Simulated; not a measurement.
# Cobalt: parallel and opposed starts

Wanted: the moments of Cobalt and the energy of each order that was tried.

Method: PBEsol; plane-wave spin-polarised DFT, collinear, PAW, self-consistent single point; PAW set soft_1.

Report form: the programs' logs are mostly left out.

In doubt: warnings of the run leave room for a lower electronic state (step 6), so energies may not be the lowest and differences between runs may mislead.

**1. The starting structure**

Symmetry: P6_3/mmc, No. 194, hexagonal system. Conventional cell: a = 2.507 Å, b = 2.507 Å, c = 4.070 Å, α = 90.00°, β = 90.00°, γ = 120.00°. Nearest to Co lie 12 Co at 2.50 to 2.51 Å.

**2. Run 1 (ferro ++)**

The first start has every moment pointing the same way.

File input.yaml:

```yaml
crystal:
  lattice:
    - [2.5074, 0.0, 0.0]
    - [-1.2537, 2.1714720974, 0.0]
    - [0.0, 0.0, 4.0699]
  atoms:
    - { symbol: Co, position: [0.3333333333, 0.6666666667, 0.25], spin: 2.0 }
    - { symbol: Co, position: [0.6666666667, 0.3333333333, 0.75], spin: 2.0 }
magnetization:
  spin_polarized: true
kpoints:
  mp_grid: { grid: [18, 18, 10] }
hamiltonian:
  xc: pbesol
  pseudopotentials: { kind: paw, paw: { folder: soft_1 }, xc_functional: pbe }
scf:
  occupations: { method: fermi_dirac, width: 0.1 }
  lower_state_search: "off"
checkpoint:
  write: ground.run
  compress: false
  write_wavefunctions: false
  write_every: 100000
```

Started as:

```sh
dft run input.yaml --threads 4 --pin off --max-ram 8192MiB --backend cpu --events-out ev --progress --plain --runs-dir out
```

It took 4.6 s on 4 threads of Arm Neoverse V1, shared host; peak memory 0.39 GiB; 17 s of CPU time.

Site moment by atom:

```tsv
atom	site moment (μB)
Co1	1.68
Co2	1.68
```

The run ends ferromagnetic, with moments up to 1.68 μB.

**3. Start 2: antiferro +−**

Opposed moments come next; the k mesh has the same density, so that energies compare.

input.yaml, as its differences from that of step 2:

```diff
@@ -7,3 +7,3 @@
     - { symbol: Co, position: [0.3333333333, 0.6666666667, 0.25], spin: 2.0 }
-    - { symbol: Co, position: [0.6666666667, 0.3333333333, 0.75], spin: 2.0 }
+    - { symbol: Co, position: [0.6666666667, 0.3333333333, 0.75], spin: -2.0 }
 magnetization:
```

Elapsed: 12 s, on 4 threads; peak memory 0.46 GiB; 47 s of CPU time.

Site moment by atom:

```tsv
atom	site moment (μB)
Co1	0.867
Co2	-0.867
```

The run ends antiferromagnetic, with moments up to 0.867 μB, 203 meV an atom above the first run in free energy.

**4. Order 3, typed as antiferro q=(0,0,1/2) +−+−**

Wavevectors q are in fractions of the reciprocal vectors of the first cell as typed.

The cell is doubled to 4 atoms to hold this order.

input.yaml, the sections that differ from step 3:

```yaml
crystal:
  lattice:
    - [2.5074, 0.0, 0.0]
    - [-1.2537, 2.1714720974, 0.0]
    - [0.0, 0.0, 8.1398]
  atoms:
    - { symbol: Co, position: [0.3333333333, 0.6666666667, 0.125], spin: 2.0 }
    - { symbol: Co, position: [0.3333333333, 0.6666666667, 0.625], spin: -2.0 }
    - { symbol: Co, position: [0.6666666667, 0.3333333333, 0.375], spin: 2.0 }
    - { symbol: Co, position: [0.6666666667, 0.3333333333, 0.875], spin: -2.0 }
kpoints:
  mp_grid: { grid: [18, 18, 5] }
# magnetization, hamiltonian, scf, checkpoint: as in step 3
```

Run time: 7.4 s. Hardware: 4 threads; peak memory 0.61 GiB.

Site moment by atom:

```tsv
atom	site moment (μB)
Co1	1.47
Co2	-1.47
Co3	1.47
Co4	-1.47
```

The run ends antiferromagnetic, with moments up to 1.47 μB, 115 meV an atom above the first run in free energy.

**5. Order 4, typed as antiferro q=(0,1/2,1/2) +−+−**

A self-consistent run from these starting moments shows which magnetic state they lead to.

The cell is doubled to 4 atoms to hold this order.

This run holds the same structure in another cell (b 2.507 → 5.015 Å, c 8.140 → 4.780 Å, α 90.0 → 58.4°, β 90.0 → 105.2°).

input.yaml, the sections that differ from step 4:

```yaml
crystal:
  lattice:
    - [2.5074, 0.0, 0.0]
    - [-2.5074, 4.3429441948, 0.0]
    - [-1.2537, 2.1714720974, 4.0699]
  atoms:
    - { symbol: Co, position: [0.3333333333, 0.2083333333, 0.25], spin: 2.0 }
    - { symbol: Co, position: [0.3333333333, 0.7083333333, 0.25], spin: -2.0 }
    - { symbol: Co, position: [0.6666666667, 0.7916666666, 0.75], spin: 2.0 }
    - { symbol: Co, position: [0.6666666667, 0.2916666666, 0.75], spin: -2.0 }
kpoints:
  mp_grid: { grid: [20, 10, 20] }
# magnetization, hamiltonian, scf, checkpoint: as in step 4
```

Elapsed: 65 s, on 4 threads; peak memory 2.3 GiB; 4.3 min of CPU time.

The run ends antiferromagnetic, with moments up to 0.729 μB, 203 meV an atom above the first run in free energy.

**6. Order 5, typed as antiferro q=(0,1/2,0) +−−+**

This order needs a doubled cell of 4 atoms.

This run holds the same structure in another cell (c 4.780 → 4.070 Å, α 58.4 → 90.0°, β 105.2 → 90.0°).

input.yaml, the sections that differ from step 5:

```yaml
crystal:
  lattice:
    - [2.5074, 0.0, 0.0]
    - [-2.5074, 4.3429441948, 0.0]
    - [0.0, 0.0, 4.0699]
  atoms:
    - { symbol: Co, position: [0.3333333333, 0.3333333334, 0.25], spin: 2.0 }
    - { symbol: Co, position: [0.3333333333, 0.8333333333, 0.25], spin: -2.0 }
    - { symbol: Co, position: [0.6666666667, 0.1666666666, 0.75], spin: -2.0 }
    - { symbol: Co, position: [0.6666666667, 0.6666666666, 0.75], spin: 2.0 }
kpoints:
  mp_grid: { grid: [18, 9, 10] }
# magnetization, hamiltonian, scf, checkpoint: as in step 5
```

It took 55 s on 4 threads; peak memory 0.97 GiB.

The run ends non-magnetic by the rule used here (no moment over 0.15 μB; the largest is 0.000), 209 meV an atom above the first run in free energy.

**7. The states side by side**

Lowest of the starts tried; no proof of the ground state; «order kept» is no where a typed moment turned over or fell under 0.15 μB. Ranking, by row:

```tsv
typed order	final state	order kept	energy over the lowest (meV an atom)	energy (meV a magnetic atom)	largest moment (μB)	net moment (μB a cell)	atoms
ferro ++	ferromagnetic	yes	0	0	1.685	3.229	2
antiferro q=(0,0,1/2) +-+-	antiferromagnetic	yes	115.2	115.2	1.472	0	4
antiferro q=(0,1/2,1/2) +-+-	antiferromagnetic	yes	203.2	203.2	0.729	0	4
antiferro +-	antiferromagnetic	yes	203.4	203.4	0.867	0	2
antiferro q=(0,1/2,0) +--+	non-magnetic	no	208.8	208.8	0	0	4
```

**8. Check by the couplings**

Couplings from a run on the lowest state (constrained moments), the nearest shells, then any above a tenth of the largest J:

```tsv
pair	distance (Å)	mean J (meV)	range within the shell (meV)
Co–Co	2.50	18.6	0
Co–Co	2.51	17.0	0
Co–Co	3.54	1.78	0
Co–Co	4.07	4.56	0
Co–Co	4.34	1.25	0.36
Co–Co	4.78	-1.17	0
Co–Co	5.01	-2.13	0
Co–Co	5.60	0.243	0
```

With E = −Σ J e·e over ordered pairs, summed pair by pair out to 7.93 Å, the orders cost (meV a magnetic atom):

```tsv
typed order	self-consistent	from the couplings
ferro ++	0.0	0.0
antiferro q=(0,0,1/2) +-+-	115.2	127.3
antiferro q=(0,1/2,1/2) +-+-	203.2	290.5
antiferro +-	203.4	266.0
```

**9. Summary of results**

| Item | Value |
| --- | --- |
| lowest state found | ferromagnetic (typed ferro ++) |
| largest site moment in that state | 1.68 μB |
| net moment a cell in that state | 3.23 μB |
| next state | antiferromagnetic, 115 meV a magnetic atom higher |

In words: Of the runs that finished, the ferromagnetic state from the start «ferro ++» lies lowest, with moments up to 1.68 μB, 115 meV a magnetic atom below the next, an antiferromagnetic state. 1 of 5 starts lost or turned typed moments, so their energies belong to the state reached, not the one typed. The couplings rank the orders otherwise than the self-consistent runs; why was not tested.

**Limits.** The k meshes of the cells are not all equivalent, which blurs small differences. Only free energies at a smearing of 0.1 eV are compared; with states at the Fermi level the differences shift at zero width. Only 5 distinct collinear end states were compared; further patterns, canted and longer-period orders are not in the ranking. The cell is a database entry; whether it is the phase that this substance takes at low temperature was not checked, so the results belong to this structure alone. The program's own search for lower states was off in the run that this rests on.

[Logs and program files are shortened in this print: banners, set-up blocks, solver, clock and traceback lines can be left out without a mark of their own.]

[Logs are printed without paths, hosts, clocks, repeated set-up lines and the standing remarks that a program may print on its own settings, such as how far it seeks lower states.]

[Hosts, paths, dates, database ids (printed as entryN), source tags and the programs' standing remarks are cut or masked in the printed files.]

[Where a cell is said to come from a database of computed structures, the database is the Materials Project.]
